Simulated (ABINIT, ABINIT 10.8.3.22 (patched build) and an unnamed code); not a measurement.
# AlGaN2 (P3m1): Bethe-Salpeter spectra with ABINIT

Wanted: excitons and ε₂ of AlGaN2 (P3m1), with cost.

Program: ABINIT 10.8.3.22 (patched build) and the unnamed code. Level of theory: LDA and many-body steps on it, plane waves. Results are calculated unless marked as measured.

### Step 1. Starting point

It takes space group P3m1 (No. 156, trigonal). The conventional cell has a = 3.145 Å, b = 3.145 Å, c = 5.097 Å, α = 90.00°, β = 90.00°, γ = 120.00°. Nearest to Al lie 4 N at 1.89 to 1.90 Å. Nearest to Ga lie 4 N at 1.93 to 1.96 Å. N has 3 Al at 1.90 Å and 1 Ga at 1.96 Å nearest. Nearest to N lie 1 Al at 1.89 Å and 3 Ga at 1.93 Å. Farther neighbours and most contacts between anions are not listed.

The cell and positions are those that the Materials Project relaxed with its own functionals (PBE, PBE+U or r2SCAN), kept fixed.

### Step 2. Empty states on the mesh, 3×3×2 mesh, 38 bands

This step: ABINIT 10.8.3.22 (patched build); DFT, LDA, plane waves, norm-conserving pseudopotentials.

The sums over transitions need many empty states on a uniform mesh; this step solves for them.

File run.abi:

```
acell 3*1.0 Angstrom
rprim 
  3.145282644058 -0.000000000015 0.000000000000
  -1.572641322016 2.723894671844 0.000000000000
  0.000000000000 0.000000000000 5.096893730000
ntypat 3
znucl 13 31 7
natom 4
typat 1 2 3 3
xred 
  0.000000000000 0.000000000000 0.999263770000
  0.666666666667 0.333333333333 0.497174210000
  0.666666666667 0.333333333333 0.111803640000
  0.000000000000 0.000000000000 0.628158390000
pp_dirpath "pseudos"
pseudos "Al.upf, Ga.upf, N.upf"
ecut 36
ngkpt 3 3 2
nshiftk 1
shiftk 0 0 0
kptopt 1
chksymbreak 0
iscf -2
irdden 1
istwfk *1
nband 38
nbdbuf 4
tolwfr 1e-09
nstep 60
prtvol 0
indata_prefix "in"
outdata_prefix "out"
tmpdata_prefix "tmp"
```

On the command line:

```sh
$ abinit run.abi > log
```

Numbers of over 12 decimals in the logs are rounded to 6 here.

The program printed:

```text
.Version 10.8.3.22 of ABINIT. v10.8.2 released Aug 2026.

 Symmetries : space group P3 m 1 (#156); Bravais hP (primitive hexag.)
[... echo of the input left out ...]
== DATASET  1 ==================================================================
-   mpi_nproc: 1, omp_nthreads: -1 (-1 if OMP is not activated)

--- !DatasetInfo
iteration_state: {dtset: 1, }
dimensions: {natom: 4, nkpt: 6, mband: 38, nsppol: 1, nspinor: 1, nspden: 1, mpw: 3066, }
cutoff_energies: {ecut:  36.0, pawecutdg:  -1.0, }
[...]
0.58010    0.58010    0.62862    0.64324    0.64324    0.73459    0.74718    0.74718
   0.84156    0.84156    0.87230    0.93739    1.03317    1.05083    1.05083    1.19959
   1.19959    1.21708    1.29836    1.30187    1.30187    1.42375
 prteigrs : prtvol=0 or 1, do not print more k-points.

== END DATASET(S) ==============================================================
================================================================================

 -outvars: echo values of variables after computation  --------
            nband          38
             nkpt           6
          spgroup         156
 [... the other variables as echoed above ...]

 Calculation completed.
```

Run time: 16 s. Hardware: 1 MPI rank of Arm Neoverse V1, shared host; peak memory 0.07 GiB.

This step gave:

* gap: 2.921 eV
* k of the valence top: 0, 0, 0
* k of the conduction bottom: 0, 0, 0
* least direct gap: 2.921 eV
* k points computed: 6
* lowest point of the top converged band, above the valence top: 26.97 eV

On this mesh the gap is 2.921 eV.

The density comes from a self-consistent run that is not shown.

### Step 3. Screening, 3×3×2 mesh, 34 bands, screening to 98 eV

The RPA dielectric matrix is built and inverted for each q.

This step: RPA screening on LDA, plane waves, norm-conserving pseudopotentials.

run.abi: that of step 2 with these lines changed.

```diff
@@ -22,10 +22,11 @@
 chksymbreak 0
-iscf -2
-irdden 1
 istwfk *1
-nband 38
-nbdbuf 4
-tolwfr 1e-09
-nstep 60
-prtvol 0
+occopt 1
+irdwfk 1
+optdriver 3
+nband 34
+ecuteps 3.6
+inclvkb 2
+awtr 1
+symchi 1
 indata_prefix "in"
```

On the command line:

```sh
$ abinit run.abi > log
```

The program printed:

```text
.Version 10.8.3.22 of ABINIT. v10.8.2 released Aug 2026.

 Symmetries : space group P3 m 1 (#156); Bravais hP (primitive hexag.)
[... echo of the input left out ...]
== DATASET  1 ==================================================================
-   mpi_nproc: 1, omp_nthreads: -1 (-1 if OMP is not activated)

--- !DatasetInfo
iteration_state: {dtset: 1, }
dimensions: {natom: 4, nkpt: 6, mband: 34, nsppol: 1, nspinor: 1, nspden: 1, mpw: 3066, }
cutoff_energies: {ecut:  36.0, pawecutdg:  -1.0, }
[...]
--------------------------------------------------------------------------------
[... chi0 elements left out ...]
 For q-point:  0.000010 0.000020 0.000030
  dielectric constant =   6.6069
  dielectric constant without local fields =   7.0968

  Average fulfillment of the sum rule on Im[epsilon] for q-point    1 :     30.03  [%]
[... wings left out ...]
  q-point number  2        q = ( 0.333333, 0.000000, 0.000000) [r.l.u.]
--------------------------------------------------------------------------------
[... chi0 elements left out ...]
  Average fulfillment of the sum rule on Im[epsilon] for q-point    2 :     38.01  [%]

 [... 4 further q-points ...]
```

The job ended after 8.1 s (1 MPI rank; peak memory 0.15 GiB).

Numbers from this step:

```yaml
eps_infinity_with_local_fields_on_this_mesh_along_the_program_s_q_direction: 6.607
the_same_without_local_fields: 7.097
plasma_frequency: 28.65 eV
plane_waves_in_the_screening_matrix: 99
```

Local fields lower ε∞ by 7 %. On a Γ-centred mesh this coarse the value itself is usually too large, while a short band sum pulls it down.

### Step 4. Self-energy, 3×3×2 mesh, 34 bands, screening to 98 eV

The self-energy is evaluated for the states that the input lists, and the levels follow from it, in one-shot runs by the linearised quasiparticle equation.

This step: G0W0 on LDA, plane waves, norm-conserving pseudopotentials.

run.abi: that of step 3 with these lines changed.

```diff
@@ -25,8 +25,15 @@
 irdwfk 1
-optdriver 3
+optdriver 4
 nband 34
+gwcalctyp 0
+ecutsigx 36
+symsigma 1
+nkptgw 1
+kptgw 
+  0.0000000000 0.0000000000 0.0000000000
+bdgw 
+  12 15
 ecuteps 3.6
-inclvkb 2
-awtr 1
-symchi 1
+irdscr 1
+ppmodel 1
 indata_prefix "in"
```

On the command line:

```sh
$ abinit run.abi > log
```

The program printed:

```text
.Version 10.8.3.22 of ABINIT. v10.8.2 released Aug 2026.

 Symmetries : space group P3 m 1 (#156); Bravais hP (primitive hexag.)
[... echo of the input left out ...]
== DATASET  1 ==================================================================
-   mpi_nproc: 1, omp_nthreads: -1 (-1 if OMP is not activated)

--- !DatasetInfo
iteration_state: {dtset: 1, }
dimensions: {natom: 4, nkpt: 6, mband: 34, nsppol: 1, nspinor: 1, nspden: 1, mpw: 3066, }
cutoff_energies: {ecut:  36.0, pawecutdg:  -1.0, }
[...]
13   5.381 -17.816 -21.198   4.000   0.795  -0.258 -17.324   0.492   5.873
       14   8.302 -13.907  -9.027  -3.207   0.819  -0.221 -12.537   1.370   9.672
       15  10.864 -12.213  -6.717  -3.676   0.830  -0.205 -10.703   1.510  12.375

== END DATASET(S) ==============================================================
================================================================================

 -outvars: echo values of variables after computation  --------
           etotal      0.0000000000E+00
            nband          34
             nkpt           6
          spgroup         156
 [... the other variables as echoed above ...]

 Calculation completed.
```

Run time: 3.6 s. Hardware: 1 MPI rank; peak memory 0.15 GiB.

Numbers from this step:

```yaml
g0w0_gap_on_the_points_computed: 3.799 eV
starting_gap_on_the_mesh: 2.921 eV
k_of_the_valence_top: 0, 0, 0
k_of_the_conduction_bottom: 0, 0, 0
least_direct_g0w0_gap_on_the_computed_points: 3.799 eV
```

The gap on the mesh goes from 2.92 eV to 3.80 eV, a correction of +0.88 eV.

The gap opens by 0.878 eV; the next steps shift the empty bands rigidly by 0.878 eV.

### Step 5. Excitons

Light makes an electron and a hole together. The Bethe-Salpeter equation adds their screened attraction and their exchange, in a window of bands around the gap.

This step: Bethe-Salpeter equation on LDA with a scissors shift, plane waves, norm-conserving pseudopotentials.

run.abi: that of step 4 with these lines changed.

```diff
@@ -25,15 +25,17 @@
 irdwfk 1
-optdriver 4
-nband 34
-gwcalctyp 0
-ecutsigx 36
-symsigma 1
-nkptgw 1
-kptgw 
-  0.0000000000 0.0000000000 0.0000000000
-bdgw 
-  12 15
+optdriver 99
+bs_calctype 1
+mbpt_sciss 0.878 eV
+bs_loband 8
+nband 17
+bs_exchange_term 1
+bs_coulomb_term 11
+bs_coupling 0
+bs_algorithm 1
+bs_freq_mesh 0 10 0.1 eV
+zcut 0.15 eV
 ecuteps 3.6
+ecutwfn 18
+inclvkb 2
 irdscr 1
-ppmodel 1
 indata_prefix "in"
```

On the command line:

```sh
$ abinit run.abi > log
```

The program printed:

```text
.Version 10.8.3.22 of ABINIT. v10.8.2 released Aug 2026.

 Symmetries : space group P3 m 1 (#156); Bravais hP (primitive hexag.)
[... echo of the input left out ...]
== DATASET  1 ==================================================================
-   mpi_nproc: 1, omp_nthreads: -1 (-1 if OMP is not activated)

--- !DatasetInfo
iteration_state: {dtset: 1, }
dimensions: {natom: 4, nkpt: 6, mband: 17, nsppol: 1, nspinor: 1, nspden: 1, mpw: 1099, }
cutoff_energies: {ecut:  18.0, pawecutdg:  -1.0, }
electrons: {nelect:   2.60000000E+01, charge:   0.00000000E+00, occopt:   1.00000000E+00, tsmear:   1.00000000E-02, }

 Exciton: Calculation of dielectric properties by solving the Bethe-Salpeter equation
 in frequency domain and reciprocal space on a transitions basis set.
 Based on a program developed by L. Reining, V. Olevano, F. Sottile,
 S. Albrecht, and G. Onida. Incorporated in ABINIT by M. Giantomassi.

.Using double precision arithmetic ; gwpc =  8

[... cell and pseudopotentials left out ...]
--------------------------------------------------------------------------------

 ==== K-mesh for the wavefunctions ====
 Number of points in the irreducible wedge :     6
[... list of points left out ...]
 Together with  6 symmetry operations and time-reversal symmetry
 yields    18 points in the full Brillouin Zone.

 ==== Q-mesh for the screening function ====
 Number of points in the irreducible wedge :     6
[... list of points left out ...]
 Together with  6 symmetry operations and time-reversal symmetry
 yields    18 points in the full Brillouin Zone.

 vcoul_init : cutoff-mode = AUXILIARY_FUNCTION
 q-points for optical limit:   1
     1)      0.000010    0.000020    0.000030
 setmesh: FFT mesh size selected  =    15x   15x   27
          total number of points  =         6075

 ==== Fundamental parameters for the solution of the Bethe-Salpeter equation: ====
 Algorithm: Direct diagonalization.
 Dimension of the v, W matrices,  npweps  = 99
 Cutoff for the wavefunctions,    npwwfn  = 1099
 Number of k-points in the IBZ,   nkibz   = 6
 Highest empty band included,     nband   = 17
 === Spin UP ===
 Number of resonant transitions          432
 Lowest occupied state                   8
 Highest occupied state                  13
 Lowest unoccupied state                 14
 Highest unoccupied state                17
 Minimum frequency [eV]           Emin    =   0.00
 Maximum frequency [eV]           Emax    =  10.00
 Frequency step [eV]              dE      =   0.10
 Lorentzian broadening [eV]       eta     =   0.15
 RPA L0 with KS energies and KS wavefunctions
 Scissors operator energy [eV] =          0.88
 Local fields effects (v term) included
 Excitonic effects (W term) included
 Full W_GG' included
 W is read from an external SCR file
 Resonant-only calculation (Hermitian case)

 Calculating epsilon_Macro(q-->0,w), along the following directions:
 q = (  0.819237  0.000000  0.000000) [r.l.u.]
 q = (  0.000000  0.819237  0.000000) [r.l.u.]
 q = (  0.000000  0.000000  1.532938) [r.l.u.]
 q = (  0.945973 -0.472986  0.000000) [r.l.u.]
 q = ( -0.000000  0.819237  0.000000) [r.l.u.]
 q = (  0.000000  0.000000  1.532938) [r.l.u.]
 Number of electrons calculated from density =   25.8405; Expected =   26.0000
 average of density, n =  0.087690
 r_s =    1.3963
 omega_plasma =   28.5647 [eV]

. Writing resonant excitonic Hamiltonian on file out_BSR; file size=   0.00 [Gb].
 Direct diagonalization of the resonant excitonic Hamiltonian, Matrix size= 432
. Using LAPACK sequential version.
 Excitonic eigenvalues in eV up to n=   32
   3.19659   3.19785   3.34045   4.30488   4.30729   5.30197   5.30904   5.77157
   5.77318   5.90564   6.07504   6.07835   6.15769   6.16395   6.25972   6.28220
   6.28420   6.34374   6.36690   6.41275   6.57172   6.58541   6.66380   6.69972
   6.71051   6.72825   6.73590   6.77139   6.79268   6.80813   6.81312   6.84495

 First excitonic eigenvalue=    3.20 [eV]
 Last  excitonic eigenvalue=   17.37 [eV]

 GW  direct gap       3.80  0.00 [eV]
 EXC direct gap       3.20  0.00 [eV]
 EXC binding energy   0.60  0.00 [eV]

 Excitonic eigenvalues up to the GW energy gap [eV]
  1 (  3.20  0.00)
  2 (  3.20  0.00)
  3 (  3.34  0.00)

 Macroscopic dielectric function:
 omega [eV] <KS_RPA_nlf>  <GW_RPA_nlf>  <BSE>
   0.0000   6.2583   0.0000   5.5206   0.0000   6.4618   0.0000
   0.1000   6.2606   0.0072   5.5219   0.0038   6.4642   0.0072
   0.2000   6.2678   0.0146   5.5258   0.0077   6.4714   0.0145
   0.3000   6.2799   0.0220   5.5322   0.0116   6.4835   0.0220
   0.4000   6.2970   0.0297   5.5412   0.0156   6.5005   0.0296
   0.5000   6.3193   0.0378   5.5529   0.0196   6.5227   0.0375
   0.6000   6.3470   0.0462   5.5673   0.0238   6.5503   0.0458
   0.7000   6.3805   0.0552   5.5845   0.0282   6.5834   0.0545
   0.8000   6.4201   0.0649   5.6047   0.0327   6.6225   0.0637
   0.9000   6.4664   0.0755   5.6279   0.0374   6.6678   0.0736

 Writing KS-RPA macroscopic dielectric function without local fields to file: out_RPA_NLF_MDF
 Writing GW-RPA macroscopic dielectric function without local fields to file: out_GW_NLF_MDF
 Writing EXC Macroscopic dielectric function to file: out_EXC_MDF

== END DATASET(S) ==============================================================
================================================================================

 -outvars: echo values of variables after computation  --------
           etotal      0.0000000000E+00
            nband          17
             nkpt           6
          spgroup         156
 [... the other variables as echoed above ...]

 Calculation completed.
```

Run time: 9.9 s. Hardware: 1 MPI rank; peak memory 0.08 GiB.

This step gave:

* direct gap of the transition levels: 3.799 eV
* transitions in the window: 432
* first strong exciton (over a fiftieth of the strongest listed): 3.197 eV
* lowest state: 3.197 eV
* binding of the lowest state below the direct gap: 0.6024 eV
* Coulomb term of one mesh cell: 0.6707 eV

The binding is 0.90 times the screened Coulomb term of one mesh cell (0.67 eV), so it is not shown settled.

The lowest state lies at 3.197 eV, 0.602 eV under the direct gap.

Lines within 3 meV are set at the lowest of them, and the highest group, which the list may cut short, is left out. Lines of the exciton spectrum (strongest = 100):

| position (eV) | lines merged | oscillator strength, relative |
| --- | --- | --- |
| 3.197 | 2 | 100 |
| 3.341 | 1 | 41 |
| 4.305 | 2 | 0.7 |
| 5.302 | 1 | 21 |
| 5.309 | 1 | 21 |
| 5.772 | 2 | 1.6 |
| 5.906 | 1 | 1.3 |
| 6.075 | 1 | 0.0 |
| 6.078 | 1 | 0.1 |
| 6.158 | 1 | 0.2 |
| 6.164 | 1 | 0.2 |
| 6.260 | 1 | 6.5 |

Mean over the three Cartesian directions of q; broadening 0.15 eV; transition window only. Limits: finite bands, cutoff and mesh; exchange with frozen shells missing; no spin-orbit coupling; coarse k mesh; exciton not shown settled in the k mesh. ε₂ against photon energy; read off at these points:

| photon energy (eV) | BSE | no electron-hole interaction | Kohn-Sham, no shift |
| --- | --- | --- | --- |
| 0.00 | 0 | 0 | 0 |
| 0.30 | 0.0220 | 0.0116 | 0.0220 |
| 0.50 | 0.0375 | 0.0197 | 0.0377 |
| 0.80 | 0.0637 | 0.0327 | 0.0649 |
| 1.10 | 0.0961 | 0.0477 | 0.100 |
| 1.40 | 0.140 | 0.0659 | 0.150 |
| 1.60 | 0.180 | 0.0808 | 0.200 |
| 1.90 | 0.270 | 0.110 | 0.325 |
| 2.20 | 0.437 | 0.153 | 0.606 |
| 2.40 | 0.650 | 0.194 | 1.06 |
| 2.70 | 1.47 | 0.298 | 3.98 |
| 3.00 | 5.87 | 0.517 | 12.3 |
| 3.20 | 16.4 | 0.849 | 4.49 |
| 3.50 | 5.35 | 2.62 | 1.22 |
| 3.80 | 1.51 | 13.0 | 0.662 |
| 4.10 | 0.862 | 3.96 | 0.554 |
| 4.30 | 0.806 | 1.58 | 0.522 |
| 4.60 | 0.775 | 0.743 | 0.689 |
| 4.90 | 1.23 | 0.594 | 1.74 |
| 5.10 | 2.59 | 0.527 | 4.11 |
| 5.30 | 6.40 | 0.560 | 2.04 |
| 5.40 | 4.94 | 0.619 | 1.65 |
| 5.70 | 2.45 | 1.24 | 1.74 |
| 5.90 | 3.25 | 3.31 | 2.84 |
| 6.20 | 10.7 | 1.91 | 6.89 |
| 6.40 | 19.2 | 1.59 | 12.5 |
| 6.50 | 18.4 | 1.62 | 15.0 |
| 6.80 | 13.2 | 3.08 | 15.3 |
| 7.00 | 10.6 | 6.56 | 11.4 |
| 7.30 | 9.38 | 13.4 | 10.4 |
| 7.60 | 10.3 | 15.6 | 20.7 |
| 7.80 | 12.6 | 11.6 | 11.2 |
| 8.10 | 6.50 | 10.7 | 6.07 |
| 8.40 | 4.09 | 19.0 | 6.22 |
| 8.60 | 4.85 | 14.9 | 3.75 |
| 8.90 | 2.33 | 5.72 | 2.33 |
| 9.20 | 1.88 | 7.49 | 4.50 |
| 9.50 | 3.92 | 3.49 | 6.26 |
| 9.70 | 4.33 | 2.31 | 4.87 |
| 10.00 | 3.01 | 3.74 | 3.91 |

### Step 6. Triplet (no exchange term)

run.abi: that of step 5 with these lines changed.

```diff
@@ -28,5 +28,5 @@
 mbpt_sciss 0.878 eV
-bs_loband 8
-nband 17
-bs_exchange_term 1
+bs_loband 9
+nband 15
+bs_exchange_term 0
 bs_coulomb_term 11
@@ -34,3 +34,3 @@
 bs_algorithm 1
-bs_freq_mesh 0 10 0.1 eV
+bs_freq_mesh 0 8 0.05 eV
 zcut 0.15 eV
```

On the command line:

```sh
$ abinit run.abi > log
```

The program printed:

```text
.Version 10.8.3.22 of ABINIT. v10.8.2 released Aug 2026.

 Symmetries : space group P3 m 1 (#156); Bravais hP (primitive hexag.)
[... echo of the input left out ...]
== DATASET  1 ==================================================================
-   mpi_nproc: 1, omp_nthreads: -1 (-1 if OMP is not activated)

--- !DatasetInfo
iteration_state: {dtset: 1, }
dimensions: {natom: 4, nkpt: 6, mband: 15, nsppol: 1, nspinor: 1, nspden: 1, mpw: 1099, }
cutoff_energies: {ecut:  18.0, pawecutdg:  -1.0, }
electrons: {nelect:   2.60000000E+01, charge:   0.00000000E+00, occopt:   1.00000000E+00, tsmear:   1.00000000E-02, }

 Exciton: Calculation of dielectric properties by solving the Bethe-Salpeter equation
 in frequency domain and reciprocal space on a transitions basis set.
 Based on a program developed by L. Reining, V. Olevano, F. Sottile,
 S. Albrecht, and G. Onida. Incorporated in ABINIT by M. Giantomassi.

.Using double precision arithmetic ; gwpc =  8

[... cell and pseudopotentials left out ...]
--------------------------------------------------------------------------------

 ==== K-mesh for the wavefunctions ====
 Number of points in the irreducible wedge :     6
[... list of points left out ...]
 Together with  6 symmetry operations and time-reversal symmetry
 yields    18 points in the full Brillouin Zone.

 ==== Q-mesh for the screening function ====
 Number of points in the irreducible wedge :     6
[... list of points left out ...]
 Together with  6 symmetry operations and time-reversal symmetry
 yields    18 points in the full Brillouin Zone.

 vcoul_init : cutoff-mode = AUXILIARY_FUNCTION
 q-points for optical limit:   1
     1)      0.000010    0.000020    0.000030
 setmesh: FFT mesh size selected  =    15x   15x   27
[...]
q = (  0.000000  0.000000  1.532938) [r.l.u.]
 Number of electrons calculated from density =   25.8405; Expected =   26.0000
 average of density, n =  0.087690
 r_s =    1.3963
 omega_plasma =   28.5647 [eV]

. Writing resonant excitonic Hamiltonian on file out_BSR; file size=   0.00 [Gb].
 Direct diagonalization of the resonant excitonic Hamiltonian, Matrix size= 180
. Using LAPACK sequential version.
 Excitonic eigenvalues in eV up to n=   32
   3.10848   3.11003   3.26124   4.24244   4.24552   5.24437   5.25171   5.76027
   5.76227   5.84056   6.06862   6.07208   6.15041   6.15794   6.22236   6.24007
   6.26776   6.28493   6.30125   6.41978   6.53408   6.54022   6.57297   6.65204
   6.68328   6.68887   6.71936   6.72780   6.77059   6.80630   6.81463   6.84805

 First excitonic eigenvalue=    3.11 [eV]
 Last  excitonic eigenvalue=   13.53 [eV]

 GW  direct gap       3.80  0.00 [eV]
 EXC direct gap       3.11  0.00 [eV]
 EXC binding energy   0.69  0.00 [eV]

 Excitonic eigenvalues up to the GW energy gap [eV]
  1 (  3.11  0.00)
  2 (  3.11  0.00)
  3 (  3.26  0.00)

 Macroscopic dielectric function:
 omega [eV] <KS_RPA_nlf>  <GW_RPA_nlf>  <BSE>
   0.0000   5.3372   0.0000   4.6770   0.0000   5.6142   0.0000
   0.0500   5.3378   0.0035   4.6773   0.0018   5.6148   0.0038
   0.1000   5.3395   0.0069   4.6782   0.0036   5.6167   0.0076
[...]
0.4000   5.3744   0.0285   4.6963   0.0146   5.6549   0.0312
   0.4500   5.3844   0.0323   4.7014   0.0165   5.6659   0.0353

 Writing KS-RPA macroscopic dielectric function without local fields to file: out_RPA_NLF_MDF
 Writing GW-RPA macroscopic dielectric function without local fields to file: out_GW_NLF_MDF
 Writing EXC Macroscopic dielectric function to file: out_EXC_MDF

== END DATASET(S) ==============================================================
================================================================================

 -outvars: echo values of variables after computation  --------
           etotal      0.0000000000E+00
            nband          15
             nkpt           6
          spgroup         156
 [... the other variables as echoed above ...]

 Calculation completed.
```

The job ended after 4.5 s (1 MPI rank; peak memory 0.08 GiB).

The lowest triplet lies at 3.108 eV; without spin-orbit coupling triplets are dark, so no spectrum is read.

(Part 1 of 3 ends here.)

[Paths, hosts, dates, memory and timing lines, banners, echoed tables and standing remarks are left out of the program output.]

[Logs are printed without paths, hosts, clocks, repeated set-up lines and the standing remarks that a program may print on its own settings, such as how far it seeks lower states.]

[Runs of the session that timed out or met a known fault of the program may be left out.]

[Hosts, paths, dates, database ids (printed as entryN), source tags and the programs' standing remarks are cut or masked in the printed files.]

[G0W0 gaps are taken among the corrected bands and points alone; a level outside them can change the order at an edge.]

[Where the unnamed code stands beside ABINIT at settings called matched, ABINIT's density can come from a denser mesh and the files from another edition; pairs whose starting gaps differed by over 0.03 eV were left out, so agreement reads better than it is.]
